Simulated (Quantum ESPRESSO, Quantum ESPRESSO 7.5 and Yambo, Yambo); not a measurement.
**Excitons of ZrSe3 (P2_1/m): kernels and approximations**

Wanted: excitons and ε₂ of ZrSe3 (P2_1/m), with cost.

Program: Quantum ESPRESSO 7.5 and Yambo 5.3.0. Level of theory: PBEsol and many-body steps on it, plane waves. Results are calculated unless marked as measured.

This is a report of a sequence of runs, with most program output left out.

### Step 1. The structure

Symmetry: P2_1/m, No. 11, monoclinic system. Conventional cell: a = 5.411 Å, b = 3.749 Å, c = 9.444 Å, α = 90.00°, β = 97.48°, γ = 90.00°. Zr has 8 Se at 2.72 to 2.87 Å nearest. Nearest to Se lie 4 Zr at 2.72 to 2.87 Å. Se has 1 Se at 2.34 Å and 2 Zr at 2.73 Å nearest. Nearest to Se lie 1 Se at 2.34 Å and 2 Zr at 2.74 Å. Farther neighbours and most contacts between anions are not listed.

Structure file:

```cif
data_structure
_symmetry_space_group_name_H-M 'P2_1/m'
_symmetry_Int_Tables_number 11
_cell_length_a 5.4109
_cell_length_b 3.7488
_cell_length_c 9.4440
_cell_angle_alpha 90.000
_cell_angle_beta 97.480
_cell_angle_gamma 90.000
_cell_volume 189.94
loop_
_atom_site_label
_atom_site_type_symbol
_atom_site_symmetry_multiplicity
_atom_site_Wyckoff_symbol
_atom_site_fract_x
_atom_site_fract_y
_atom_site_fract_z
_atom_site_occupancy
Zr1 Zr 2 e 0.28500 0.25000 0.65600 1
Se1 Se 2 e 0.76200 0.25000 0.55400 1
Se2 Se 2 e 0.45600 0.25000 0.17400 1
Se3 Se 2 e 0.88800 0.25000 0.16900 1
```

The cell and positions come from the Crystallography Open Database and are kept as given unless a step says otherwise.

### Step 2. Empty states on the mesh, 2×4×2 mesh, 236 bands

This step: Quantum ESPRESSO 7.5; DFT, PBEsol, plane waves, norm-conserving pseudopotentials.

The sums over transitions need many empty states on a uniform mesh; this step solves for them.

Input file pw.in:

```
&control
  calculation = 'nscf'
  prefix = 'x'
  outdir = 'o'
  pseudo_dir = 'pseudo'
/
&system
  ibrav = 0
  nat = 8
  ntyp = 2
  ecutwfc = 104.0
  nbnd = 236
  force_symmorphic = .true.
/
&electrons
  conv_thr = 1e-9
  electron_maxstep = 80
  diago_full_acc = .true.
  diago_thr_init = 5e-6
/
ATOMIC_SPECIES
  Zr 91.224 Zr.upf
  Se 78.971 Se.upf
CELL_PARAMETERS angstrom
  5.4109000000 -0.0000000000 0.0000000000
  -0.0000000000 3.7488000000 0.0000000000
  -1.2294209091 0.0000000000 9.3636349901
ATOMIC_POSITIONS crystal
  Zr 0.2850000000 0.2500000000 0.6560000000
  Zr 0.7150000000 0.7500000000 0.3440000000
  Se 0.7620000000 0.2500000000 0.5540000000
  Se 0.2380000000 0.7500000000 0.4460000000
  Se 0.4560000000 0.2500000000 0.1740000000
  Se 0.5440000000 0.7500000000 0.8260000000
  Se 0.8880000000 0.2500000000 0.1690000000
  Se 0.1120000000 0.7500000000 0.8310000000
K_POINTS automatic
  2 4 2 0 0 0
```

Started as:

```console
$ OMP_NUM_THREADS=1 mpirun -n 8 pw.x -nk 4 -in pw.in > pw.out
```

Run time: 69 s. Hardware: 8 MPI ranks of Intel Xeon 6975P-C (Granite Rapids), shared host; peak memory 2.5 GiB.

This step gave:

| Property | Result |
| --- | --- |
| gap | 0.3297 eV |
| k of the valence top | 0, 0, 0 |
| k of the conduction bottom | -0.5, 0, 0 |
| least direct gap | 0.6027 eV |
| k points computed | 12 |
| lowest point of the top converged band, above the valence top | 41.98 eV |

On this mesh the gap is 0.330 eV.

The density comes from a self-consistent run that is not shown.

### Step 3. Conversion and set-up

This step: Yambo 5.3.0; conversion and set-up on PBEsol, plane waves, norm-conserving pseudopotentials.

The states are converted to the many-body program's format and the q mesh is built.

Started as:

```console
$ (cd o/x.save; p2y > p2y.log; mv SAVE ../..); yambo > setup.log
```

### Step 4. Screening and self-energy, 2×4×2 mesh, 236 bands, screening to 95.2 eV

Now the one-shot GW correction: screening in the RPA, then the self-energy of the levels asked for.

This step: G0W0 on PBEsol, plane waves, norm-conserving pseudopotentials.

Input file gw1.in:

```
HF_and_locXC
gw0
dyson
ppa
em1d
rim_cut
RandQpts= 1000000
RandGvec= 1 RL
EXXRLvcs= 104 Ry
VXCRLvcs= 416 Ry
Chimod= "HARTREE"
% BndsRnXp
 1 | 236 |
%
NGsBlkXp= 7 Ry
% LongDrXp
 1 | 1 | 1 |
%
% GbndRnge
 1 | 236 |
%
DysSolver= "n"
ExtendOut
PPAPntXp= 27.21138 eV
% QPkrange
 1 | 1 | 83 | 86 |
 7 | 7 | 83 | 86 |
 2 | 2 | 83 | 86 |
%
```

Started as:

```console
$ OMP_NUM_THREADS=2 mpirun -n 4 yambo -F gw1.in -J gw1 -C gw1 > gw1.log
```

Numbers from this step:

- G0W0 gap on the points computed: 0.9189 eV
- starting gap on the mesh: 0.3297 eV
- k of the valence top: 0, 0, 0
- k of the conduction bottom: -0.5, 0, 0
- least direct G0W0 gap on the computed points: 1.221 eV

The gap on the mesh goes from 0.33 eV to 0.92 eV, a correction of +0.59 eV.

The gap opens by 0.589 eV; the next steps shift the empty bands rigidly by 0.618 eV, the correction at the start's least direct gap.

### Step 5. Empty states on the mesh, 2×4×2 mesh, 128 bands

This step: Quantum ESPRESSO 7.5; DFT, PBEsol, plane waves, norm-conserving pseudopotentials.

Changes to pw.in since step 2:

```diff
@@ -11,3 +11,3 @@
   ecutwfc = 104.0
-  nbnd = 236
+  nbnd = 128
   force_symmorphic = .true.
```

Started as:

```console
$ OMP_NUM_THREADS=1 mpirun -n 8 pw.x -nk 4 -in pw.in > pw.out
```

Run time: 32 s. Hardware: 8 MPI ranks; peak memory 1.7 GiB.

This step gave:

```
gap                                                           : 0.3297 eV
k of the valence top                                          : 0, 0, 0
k of the conduction bottom                                    : -0.5, 0, 0
least direct gap                                              : 0.6027 eV
k points computed                                             : 12
lowest point of the top converged band, above the valence top : 15.77 eV
```

On this mesh the gap is 0.330 eV.

### Step 6. Conversion and set-up

This step: Yambo 5.3.0; conversion and set-up on PBEsol, plane waves, norm-conserving pseudopotentials.

Started as:

```console
$ (cd o/x.save; p2y > p2y.log; mv SAVE ../..); yambo > setup.log
```

### Step 7. Excitons

Light makes an electron and a hole together. The Bethe-Salpeter equation adds their screened attraction and their exchange, in a window of bands around the gap.

This step: Bethe-Salpeter equation on PBEsol with a scissors shift, plane waves, norm-conserving pseudopotentials.

Input file bse3.in:

```
optics
bss
bse
em1s
dipoles
rim_cut
RandQpts= 1000000
RandGvec= 1 RL
Chimod= "HARTREE"
BSKmod= "SEX"
BSEmod= "resonant"
BSSmod= "d"
BSENGexx= 20 Ry
BSENGBlk= 4 Ry
% BSEQptR
 1 | 1 |
%
% BSEBands
 77 | 88 |
%
% BEnRange
 0 | 3 | eV
%
% BDmRange
 0.1 | 0.1 | eV
%
BEnSteps= 61
% BLongDir
 1 | 0 | 0 |
%
% BndsRnXs
 63 | 128 |
%
NGsBlkXs= 4 Ry
% LongDrXs
 1 | 1 | 1 |
%
% KfnQP_E
 0.618 | 1.0 | 1.0 |
%
WRbsWF
FFTGvecs= 47 Ry
```

Started as:

```console
$ OMP_NUM_THREADS=2 mpirun -n 4 yambo -F bse3.in -J bse3 -C bse3 > bse3.log
```

This step gave:

```
transitions in the window                                      : 512
direct gap of the transition levels                            : 1.221 eV
lowest state                                                   : 0.9745 eV
first strong exciton (over a fiftieth of the strongest listed) : 1.564 eV
binding of the lowest state below the direct gap               : 0.2462 eV
Coulomb term of one mesh cell                                  : 0.1843 eV
```

The binding is 1.3 times the screened Coulomb term of one mesh cell (0.18 eV), so it is not shown settled.

The lowest state lies at 0.975 eV, 0.246 eV under the direct gap.

Lines within 3 meV are set at the lowest of them, and the highest group, which the list may cut short, is left out. Lines of the exciton spectrum (strongest = 100):

```csv
position (eV),lines merged,"strength, relative"
0.975,1,0.0
1.051,1,0.0
1.072,1,0.0
1.136,1,0.0
1.202,1,0.0
1.222,2,0.0
1.310,1,0.0
1.363,1,0.0
1.450,1,0.0
1.486,1,0.0
1.490,1,0.0
1.497,1,0.0
1.521,1,0.0
1.553,1,0.0
1.564,1,100
1.596,1,0.0
1.697,1,13
1.705,1,35
1.723,1,1.2
1.763,1,0.0
1.777,1,43
```

Field along x; broadening 0.1 eV; transition window only. Limits: finite bands, cutoff and mesh; no spin-orbit coupling; coarse k mesh; exciton not shown settled in the k mesh. The ε₂ by photon energy; read off at these points:

```csv
photon energy (eV),BSE,no electron-hole interaction
0.00,0.208,0.190
0.15,0.236,0.213
0.30,0.270,0.241
0.45,0.314,0.276
0.55,0.350,0.304
0.70,0.418,0.355
0.85,0.512,0.422
1.00,0.650,0.513
1.15,0.870,0.644
1.30,1.28,0.846
1.45,2.39,1.20
1.55,4.12,1.64
1.70,5.67,3.40
1.85,10.9,6.81
2.00,25.9,8.61
2.15,17.5,16.7
2.30,12.7,26.1
2.45,9.88,15.0
2.55,12.6,11.1
2.70,25.5,15.9
2.75,27.0,22.0
2.85,17.5,29.9
3.00,18.1,24.5
```

### Step 8. Triplet (no exchange term)

bse4.in, as its differences from bse3.in of step 7:

```diff
@@ -12,3 +12,3 @@
 BSSmod= "d"
-BSENGexx= 20 Ry
+BSENGexx= 1 RL
 BSENGBlk= 4 Ry
```

Started as:

```console
$ OMP_NUM_THREADS=2 mpirun -n 4 yambo -F bse4.in -J bse4,bse3_W -C bse4 > bse4.log
```

The lowest triplet lies at 0.941 eV; without spin-orbit coupling triplets are dark, so no spectrum is read.

### Step 9. Empty states on the mesh, 4×4×2 mesh, 128 bands

This step: Quantum ESPRESSO 7.5; DFT, PBEsol, plane waves, norm-conserving pseudopotentials.

Changes to pw.in since step 5:

```diff
@@ -37,2 +37,2 @@
 K_POINTS automatic
-  2 4 2 0 0 0
+  4 4 2 0 0 0
```

Started as:

```console
$ OMP_NUM_THREADS=1 mpirun -n 8 pw.x -nk 4 -in pw.in > pw.out
```

The job ended after 44 s (8 MPI ranks; peak memory 1.7 GiB; 5.7 min of CPU time).

Numbers from this step:

```yaml
gap: 0.3297 eV
k_of_the_valence_top: 0, 0, 0
k_of_the_conduction_bottom: -0.5, 0, 0
least_direct_gap: 0.6027 eV
k_points_computed: 20
lowest_point_of_the_top_converged_band_above_the_valence_top: 15.77 eV
```

On this mesh the gap is 0.330 eV.

### Step 10. Conversion and set-up

This step: Yambo 5.3.0; conversion and set-up on PBEsol, plane waves, norm-conserving pseudopotentials.

Started as:

```console
$ (cd o/x.save; p2y > p2y.log; mv SAVE ../..); yambo > setup.log
```

### Step 11. k mesh (4×4×2)

This step: Bethe-Salpeter equation on PBEsol with a scissors shift, plane waves, norm-conserving pseudopotentials.

bse6.in, as its differences from bse4.in of step 8:

```diff
@@ -12,3 +12,3 @@
 BSSmod= "d"
-BSENGexx= 1 RL
+BSENGexx= 20 Ry
 BSENGBlk= 4 Ry
```

Started as:

```console
$ OMP_NUM_THREADS=2 mpirun -n 4 yambo -F bse6.in -J bse6 -C bse6 > bse6.log
```

This step gave:

```yaml
transitions_in_the_window: 1024
direct_gap_of_the_transition_levels: 1.221 eV
lowest_state: 1.019 eV
first_strong_exciton_over_a_fiftieth_of_the_strongest_listed: 1.604 eV
binding_of_the_lowest_state_below_the_direct_gap: 0.2020 eV
coulomb_term_of_one_mesh_cell: 0.1719 eV
```

The binding is 1.2 times the screened Coulomb term of one mesh cell (0.17 eV), so it is not shown settled.

The lowest state lies at 1.019 eV, 0.202 eV under the direct gap.

Field along x; broadening 0.1 eV; transition window only. Limits: finite bands, cutoff and mesh; no spin-orbit coupling; coarse k mesh; exciton not shown settled in the k mesh. Table of ε₂ by photon energy; read off at these points:

```csv
photon energy (eV),BSE,no electron-hole interaction
0.00,0.127,0.115
0.15,0.143,0.128
0.30,0.162,0.144
0.45,0.186,0.164
0.55,0.206,0.180
0.70,0.244,0.209
0.85,0.294,0.246
1.00,0.366,0.297
1.15,0.479,0.369
1.30,0.680,0.479
1.45,1.17,0.673
1.55,2.06,0.912
1.70,3.24,1.86
1.85,4.53,3.77
2.00,11.1,4.72
2.05,13.1,5.45
2.15,11.4,8.73
2.30,7.12,13.3
2.45,5.51,7.76
2.55,7.31,5.86
2.70,15.5,8.33
2.85,11.1,15.6
3.00,13.8,13.2
```

### Step 12. Triplet (no exchange term)

bse7.in, as its differences from bse6.in of step 11:

```diff
@@ -12,3 +12,3 @@
 BSSmod= "d"
-BSENGexx= 20 Ry
+BSENGexx= 1 RL
 BSENGBlk= 4 Ry
```

Started as:

```console
$ OMP_NUM_THREADS=2 mpirun -n 4 yambo -F bse7.in -J bse7,bse6_W -C bse7 > bse7.log
```

The lowest triplet lies at 0.993 eV; without spin-orbit coupling triplets are dark, so no spectrum is read.

### Step 13. Empty states on the mesh, 4×6×2 mesh, 128 bands

This step: Quantum ESPRESSO 7.5; DFT, PBEsol, plane waves, norm-conserving pseudopotentials.

Changes to pw.in since step 9:

```diff
@@ -37,2 +37,2 @@
 K_POINTS automatic
-  4 4 2 0 0 0
+  4 6 2 0 0 0
```

Started as:

```console
$ OMP_NUM_THREADS=1 mpirun -n 8 pw.x -nk 4 -in pw.in > pw.out
```

It took 66 s on 8 MPI ranks; peak memory 1.7 GiB.

This step gave:

* gap: 0.3213 eV
* k of the valence top: 0, 0, 0
* k of the conduction bottom: -0.5, 0.1667, 0
* least direct gap: 0.6027 eV
* k points computed: 28
* lowest point of the top converged band, above the valence top: 15.77 eV

On this mesh the gap is 0.321 eV.

### Step 14. Conversion and set-up

This step: Yambo 5.3.0; conversion and set-up on PBEsol, plane waves, norm-conserving pseudopotentials.

Started as:

```console
$ (cd o/x.save; p2y > p2y.log; mv SAVE ../..); yambo > setup.log
```

### Step 15. k mesh (4×6×2)

This step: Bethe-Salpeter equation on PBEsol with a scissors shift, plane waves, norm-conserving pseudopotentials.

bse9.in, as its differences from bse7.in of step 12:

```diff
@@ -12,3 +12,3 @@
 BSSmod= "d"
-BSENGexx= 1 RL
+BSENGexx= 20 Ry
 BSENGBlk= 4 Ry
```

Started as:

```console
$ OMP_NUM_THREADS=2 mpirun -n 4 yambo -F bse9.in -J bse9 -C bse9 > bse9.log
```

This step gave:

* transitions in the window: 1536
* direct gap of the transition levels: 1.221 eV
* lowest state: 1.048 eV
* first strong exciton (over a fiftieth of the strongest listed): 1.620 eV
* binding of the lowest state below the direct gap: 0.1729 eV
* Coulomb term of one mesh cell: 0.1629 eV

The binding is 1.1 times the screened Coulomb term of one mesh cell (0.16 eV), so it is not shown settled.

The lowest state lies at 1.048 eV, 0.173 eV under the direct gap.

Field along x; broadening 0.1 eV; transition window only. Limits: finite bands, cutoff and mesh; no spin-orbit coupling; exciton not shown settled in the k mesh. ε₂ against photon energy; read off at these points:

```csv
photon energy (eV),BSE,no electron-hole interaction
0.00,0.130,0.118
0.10,0.141,0.127
0.20,0.153,0.137
0.30,0.166,0.149
0.40,0.183,0.162
0.50,0.201,0.177
0.60,0.224,0.194
0.70,0.251,0.215
0.85,0.304,0.254
0.95,0.352,0.288
1.05,0.415,0.330
1.15,0.503,0.384
1.25,0.636,0.457
1.35,0.859,0.563
1.45,1.30,0.727
1.55,2.43,1.02
1.65,4.27,1.68
1.75,4.11,3.29
1.85,5.38,4.27
1.95,6.88,4.48
2.05,8.30,5.82
2.15,8.49,7.84
2.20,8.75,7.93
2.30,7.06,8.46
2.40,6.73,8.67
2.50,8.51,7.53
2.60,12.9,8.09
2.70,15.7,10.7
2.75,15.9,14.0
2.80,15.6,16.9
2.90,14.4,17.1
3.00,13.8,17.2
```

### Step 16. Triplet (no exchange term)

bse10.in, as its differences from bse9.in of step 15:

```diff
@@ -12,3 +12,3 @@
 BSSmod= "d"
-BSENGexx= 20 Ry
+BSENGexx= 1 RL
 BSENGBlk= 4 Ry
```

Started as:

```console
$ OMP_NUM_THREADS=2 mpirun -n 4 yambo -F bse10.in -J bse10,bse9_W -C bse10 > bse10.log
```

The lowest triplet lies at 1.032 eV; without spin-orbit coupling triplets are dark, so no spectrum is read.

### Step 17. Spectrum in a wider window

Input file bse11.in:

```
optics
bss
bse
em1s
dipoles
rim_cut
RandQpts= 1000000
RandGvec= 1 RL
Chimod= "HARTREE"
BSKmod= "SEX"
BSEmod= "resonant"
BSSmod= "h"
BSENGexx= 20 Ry
BSENGBlk= 4 Ry
% BSEQptR
 1 | 1 |
%
% BSEBands
 71 | 96 |
%
% BEnRange
 0 | 6 | eV
%
% BDmRange
 0.1 | 0.1 | eV
%
BEnSteps= 121
% BLongDir
 1 | 0 | 0 |
%
% BndsRnXs
 63 | 128 |
%
NGsBlkXs= 4 Ry
% LongDrXs
 1 | 1 | 1 |
%
% KfnQP_E
 0.618 | 1.0 | 1.0 |
%
BSHayTrs= -0.02
FFTGvecs= 47 Ry
```

Started as:

```console
$ OMP_NUM_THREADS=2 mpirun -n 4 yambo -F bse11.in -J bse11,bse9_W -C bse11 > bse11.log
```

Numbers from this step:

```
transitions in the window           : 8064
direct gap of the transition levels : 1.221 eV
```

Field along x; broadening 0.1 eV; transition window only. Limits: finite bands, cutoff and mesh; no spin-orbit coupling; exciton not shown settled in the k mesh. The ε₂ by photon energy; read off at these points:

```csv
photon energy (eV),BSE,no electron-hole interaction
0.00,0.182,0.171
0.20,0.210,0.195
0.40,0.246,0.225
0.60,0.295,0.264
0.80,0.365,0.318
1.00,0.473,0.394
1.20,0.670,0.516
1.40,1.17,0.747
1.60,3.61,1.40
1.80,4.64,4.23
2.00,8.12,5.20
2.20,9.23,8.14
2.40,7.50,8.94
2.60,14.8,8.44
2.70,17.2,11.2
2.80,16.1,17.4
3.00,15.3,18.0
3.20,14.1,16.3
3.40,13.8,13.8
3.60,25.1,13.0
3.75,36.6,18.4
3.80,35.0,20.8
4.00,24.4,36.3
4.10,19.7,38.5
4.20,17.5,29.3
4.40,16.8,20.1
4.60,13.7,20.2
4.80,10.1,16.4
5.00,6.06,13.9
5.20,6.97,8.04
5.40,5.93,8.44
5.60,5.46,7.88
5.80,5.57,6.67
6.00,5.40,7.18
```

### Step 18. The runs together

```csv
run,mesh,transitions,broadening (eV),direct gap (eV),lowest state (eV),binding (eV),mesh cell's term (eV),tallest peak (eV),height
excitons,2×4×2,512,0.1,1.221,0.975,0.246,0.184,2.75,27.0
triplet (no exchange term),2×4×2,512,0.1,1.221,0.941,0.279,0.184,-,-
k mesh (4×4×2),4×4×2,1024,0.1,1.221,1.019,0.202,0.172,2.70,15.5
triplet (no exchange term),4×4×2,1024,0.1,1.221,0.993,0.227,0.172,-,-
k mesh (4×6×2),4×6×2,1536,0.1,1.221,1.048,0.173,0.163,2.75,15.9
triplet (no exchange term),4×6×2,1536,0.1,1.221,1.032,0.189,0.163,-,-
spectrum in a wider window,4×6×2,8064,0.1,1.221,-,-,-,3.75,36.6
```

### Step 19. Summary of results

```
excitons                   : lowest state 0.975 eV (not settled in the k mesh)
triplet (no exchange term) : lowest state 0.941 eV (not settled in the k mesh)
k mesh (4×4×2)             : lowest state 1.019 eV (not settled in the k mesh)
triplet (no exchange term) : lowest state 0.993 eV (not settled in the k mesh)
k mesh (4×6×2)             : lowest state 1.048 eV (not settled in the k mesh)
triplet (no exchange term) : lowest state 1.032 eV (not settled in the k mesh)
spectrum in a wider window : tallest peak 3.8 eV
```

**Reading.** On the 2×4×2 mesh the lowest exciton lies at 0.975 eV, 0.246 eV below the direct gap; one cell of the mesh carries a screened Coulomb term of 0.18 eV by a cubic estimate, rough for this lattice, so this binding is not shown settled. That state is dark or weak; the first strong one lies at 1.564 eV. Bindings below are those of the lowest state. Between the two densest meshes the binding falls by 3.24 of the fall in the mesh cell's term (the screened Coulomb energy of a charge repeated on the supercell that the mesh stands for). The binding is still 1.1 times that term, so the mesh does not resolve the exciton and no limit can be drawn. Triplet (no exchange term), against «excitons (2×4×2)»: the lowest state moves by −0.033 eV (keys changed: BSENGexx). Triplets are dark. k mesh (4×4×2), against «excitons (2×4×2)»: the lowest state moves by +0.044 eV. Triplet (no exchange term), against «k mesh (4×4×2)»: the lowest state moves by −0.025 eV (keys changed: BSENGexx). Triplets are dark. k mesh (4×6×2), against «k mesh (4×4×2)»: the lowest state moves by +0.029 eV. Triplet (no exchange term), against «k mesh (4×6×2)»: the lowest state moves by −0.016 eV (keys changed: BSENGexx). Triplets are dark. Spectrum in a wider window, against «k mesh (4×6×2)»: the tallest peak goes from 2.75 eV to 3.75 eV (keys changed: BSEBands, BSSmod, BEnRange, BSHayTrs, BEnSteps and the band window). A rigid shift treats all transitions alike. In the G0W0 table the openings from the upper filled bands to the empty bands at the same k run from +0.56 to +0.73 eV (median +0.67), where the shift is +0.62 eV, so peaks stand off by such differences. Lines within a few meV of each other can be one level split by numerical noise, or distinct levels. Screening is static and electronic alone, and only transitions inside the band window count. The 2×4×2 mesh is coarse for this cell, which bears on the long-range parts of exchange and screening. The many-body steps are scalar-relativistic: spin-orbit coupling is not in them.

[Paths, hosts, dates, memory and timing lines, banners, echoed tables and standing remarks are left out of the program output.]

[Logs are printed without paths, hosts, clocks, repeated set-up lines and the standing remarks that a program may print on its own settings, such as how far it seeks lower states.]

[Runs of the session that timed out or met a known fault of the program may be left out.]

[Hosts, paths, dates, database ids (printed as entryN), source tags and the programs' standing remarks are cut or masked in the printed files.]
